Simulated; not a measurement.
# Lattice dynamics of LiHg (Pm-3m), part 2 of 2

Wanted: vibrations and spectra of LiHg (Pm-3m); the cell is already relaxed. After the zone centre comes a 4×4×4 q mesh on a 12×12×12 k mesh.

DFT PBEsol, scalar-relativistic, plane waves, PAW; PAW set soft_1.

So far. Step 2 (Modes at Γ): Before it was imposed, the acoustic sum rule was missed by 6.3e-6 eV/Å². Small misses are needed for a sound result but don't prove that mesh and cutoff are converged. The lowest optical mode is real, 275 cm⁻¹.

The database entry behind the starting cell differs from later determinations by our own check (0.1 to 0.3 % short, probably kX units), so it need not match the best structure at ambient conditions.

## 3. Phonons on a q mesh (continued)

Tetrahedra on a 20×20×20 mesh, mean over bins of 5 cm-1. Interpolated from a 4×4×4 q mesh. Phonon density of states against wavenumber; read off at these points:

wavenumber (cm⁻¹), phonon density of states (1/cm⁻¹/cell) and a bar:
```
        2      0.000 
       12      0.001 
       18      0.003 #
       28      0.012 ##
       38      0.050 ##########
       48      0.096 ###################
       52      0.145 #############################
       58      0.151 ##############################
       62      0.029 ######
       72      0.000 
       82      0.000 
       88      0.000 
       98      0.000 
      108      0.000 
      112      0.000 
      122      0.000 
      132      0.000 
      142      0.000 
      148      0.000 
      158      0.000 
      168      0.000 
      178      0.000 
      182      0.000 
      192      0.000 
      202      0.000 
      212      0.000 
      218      0.000 
      228      0.000 
      238      0.000 
      242      0.000 
      252      0.000 
      262      0.000 
      272      0.000 
      278      0.013 ###
      288      0.104 #####################
      298      0.060 ############
      308      0.050 ##########
      312      0.070 ##############
      318      0.103 #####################
      322      0.043 #########
```

The partial phonon density of states has structure finer than the step of the table below, so its rows give means over 10 cm⁻¹, whole bins alone (the curve runs from -10 to 343 cm⁻¹). Peaks (cm⁻¹: height): Hg 54.3: 0.154; Li 287.2: 0.0892, 318.3: 0.0938.

Phonopy on the run's constants, 17x17x17 mesh, Gaussian sigma 2.5 cm-1. Interpolated from a 4×4×4 q mesh. Table of partial phonon density of states by wavenumber; means over each step; values in 1/cm⁻¹/cell:

```csv
wavenumber (cm⁻¹),Hg,Li
0,7.1e-5,8.5e-7
10,0.00103,3.6e-5
20,0.00505,1.5e-4
30,0.0199,5.4e-4
40,0.0613,0.00123
50,0.122,0.00124
60,0.0843,3.9e-4
70,0.00269,8.3e-6
80,0,0
90,0,0
100,0,0
110,0,0
120,0,0
130,0,0
140,0,0
150,0,0
160,0,0
170,0,0
180,0,0
190,0,0
200,0,0
210,0,0
220,0,0
230,0,0
240,0,0
250,0,0
260,0,0
270,1.5e-5,0.00128
280,3.7e-4,0.0312
290,9.8e-4,0.0779
300,6.7e-4,0.0544
310,6.9e-4,0.0611
320,8.4e-4,0.0683
330,2.5e-5,0.00227
```

Second derivatives of the energy by pair, one row for each kind of neighbour of each atom listed. Each entry sums the pair over the periodic images of the supercell that the q mesh stands for, and in a polar crystal it holds the long-range dipole part too. Force constants by pair, by row:

```csv
atom,neighbour,distance (Å),third of the trace (eV/Å²),along the pair's line (eV/Å²)
Li1,itself,0,2.304,–
Li1,Hg,2.821,-0.2292,-0.8114
Li1,Li,3.257,-0.0425,-0.1281
Li1,Li,4.607,-0.0014,0.0033
Li1,Hg,5.402,-0.0025,0.001
Li1,Li,5.642,-0.0126,-0.0503
Li1,Li,6.515,-0.0012,0.019
Li1,Hg,7.099,8.00e-4,8.00e-4
Li1,Li,7.284,-0.0012,-0.0053
Hg2,itself,0,2.613,–
Hg2,Li,2.821,-0.2292,-0.8114
Hg2,Hg,3.257,-0.0871,-0.3001
Hg2,Hg,4.607,-0.0143,-0.0265
Hg2,Li,5.402,-0.0025,0.001
Hg2,Hg,5.642,0.0037,-0.0012
Hg2,Hg,6.515,0.0037,0.0833
Hg2,Li,7.099,8.00e-4,8.00e-4
Hg2,Hg,7.284,-0.0067,-0.0262
```

Harmonic thermodynamic functions per atom, from the density of states. Interpolated from a 4×4×4 q mesh. Thermodynamic functions, by row:

```csv
T (K),F_vib (meV/atom),S (J/mol-atom/K),C_V (J/mol-atom/K)
0,32.62,0,0
50,30.68,9.52,10.73
100,23.35,18.28,15.1
200,-2.51,30.85,20.88
300,-39.35,39.77,22.91
400,-84.19,46.49,23.75
500,-135.2,51.84,24.16
600,-191.3,56.27,24.39
700,-251.6,60.04,24.54
800,-315.6,63.32,24.63
900,-382.8,66.22,24.7
1000,-452.8,68.83,24.74
```

Harmonic mean-square displacement, third of the trace. Interpolated from a 4×4×4 q mesh. Mean square displacements, by row:

```csv
T (K),Li1 U_eq (Å²),Hg2 U_eq (Å²)
0,0.00869,0.00179
100,0.0111,0.00603
300,0.02148,0.01757
600,0.04017,0.03504
```

Symmetry leaves 10 wavevectors to solve. The lowest mode among them, the acoustic zeros apart, lies at q = (0, 0.25, 0.25) and is real, 27.9 cm⁻¹.

## 4. Isotope substitution

An isotope changes the mass and not the force constants, so no new electronic calculation is needed; the shifts show which modes move this element.

The same force constants with the mass of Li changed from 6.940 to 6.015 u (phonopy, no LO-TO term). Both lists are sorted by frequency; levels can cross, so a row need not hold one and the same mode. Modes under 3 cm⁻¹ are left out. Isotope shifts, by row:

```csv
q,rank,natural mass (cm⁻¹),changed mass (cm⁻¹)
0 0 0,4,275.1,294.8
0 0 0,5,275.1,294.8
0 0 0,6,275.1,294.8
0 0 0.25,1,39.57,39.61
0 0 0.25,2,39.57,39.61
0 0 0.25,3,49.68,49.72
0 0 0.25,4,285.3,306.1
0 0 0.25,5,285.3,306.1
0 0 0.25,6,305.6,328
0 0 -0.5,1,52.84,52.84
0 0 -0.5,2,52.84,52.84
0 0 -0.5,3,66.61,66.61
0 0 -0.5,4,296.1,318.1
0 0 -0.5,5,296.1,318.1
0 0 -0.5,6,312,335.2
0 0.25 0.25,1,27.88,27.94
0 0.25 0.25,2,48.18,48.2
0 0.25 0.25,3,59.91,59.91
0 0.25 0.25,4,286.3,307.4
0 0.25 0.25,5,295.2,316.4
0 0.25 0.25,6,307.6,330.4
```

A mode of this element alone would shift by +7.41 %. The highest zone-centre frequency without the field goes from 275.1 to 294.8 cm⁻¹ (+7.2 %). The product of the frequency ratios over all optical modes at Γ is 1.231; the product rule, (m/m′)^(3k/2) (M′/M)^(3/2) with k = 1 such atoms and M the mass of the cell, gives 1.231.

## 5. Summary of results

| Property | Result |
| --- | --- |
| space group (within 0.01 Å) | Pm-3m |
| volume per atom | 17.3 Å³ |
| electronic character | no gap on this mesh |
| highest optical mode at the zone centre (no LO-TO term) | 275 cm⁻¹ |
| lowest optical zone-centre mode | 275 cm⁻¹ |
| lowest mode on the q mesh (acoustic modes at Γ apart) | 27.9 cm⁻¹ |
| highest frequency on the path or at a solved wavevector | 323 cm⁻¹ |
| zero-point energy per atom | 32.6 meV |
| heat capacity at 300 K | 22.9 J/(mol atoms K) |
| vibrational entropy at 300 K | 39.8 J/(mol atoms K) |
| Debye temperature (second moment) | 402 K |
| imaginary modes on the 4×4×4 q mesh | none |

In words: The structure is a minimum as far as tested: no mode is imaginary at the 10 irreducible wavevectors of the 4×4×4 mesh, and the softest away from the acoustic zeros lies at 28 cm⁻¹. The optical modes at Γ form one degenerate level at 275 cm⁻¹. The highest mode in this list at Γ, 275.1 cm⁻¹, is mostly motion of Li (97 % of the kinetic energy). On the path and the mesh, the widest gap between branches runs from 67 to 275 cm⁻¹. With no gap, or one that is small against the smearing, the frequencies hang on the k mesh and the smearing, most of all near Kohn anomalies. The phonon runs are without spin polarisation, although the cell has an odd electron count. Spin-orbit coupling is left out, which can matter for the heavy elements here. The PAW files were made for PBE and serve the other functionals too. These are harmonic frequencies at zero temperature: anharmonic shifts, linewidths and thermal expansion are left out.

Run time: 2.8 min on 4 threads of Arm Neoverse V2, shared host (DFPT phonons, PBEsol, LiHg, 2 atoms, k-mesh 12×12×12, cutoff 420 eV, q-mesh 4×4×4).

[Logs are printed without paths, hosts, clocks, repeated set-up lines and the standing remarks that a program may print on its own settings, such as how far it seeks lower states.]

[Hosts, paths, dates, database ids (printed as entryN), source tags and the programs' standing remarks are cut or masked in the printed files.]
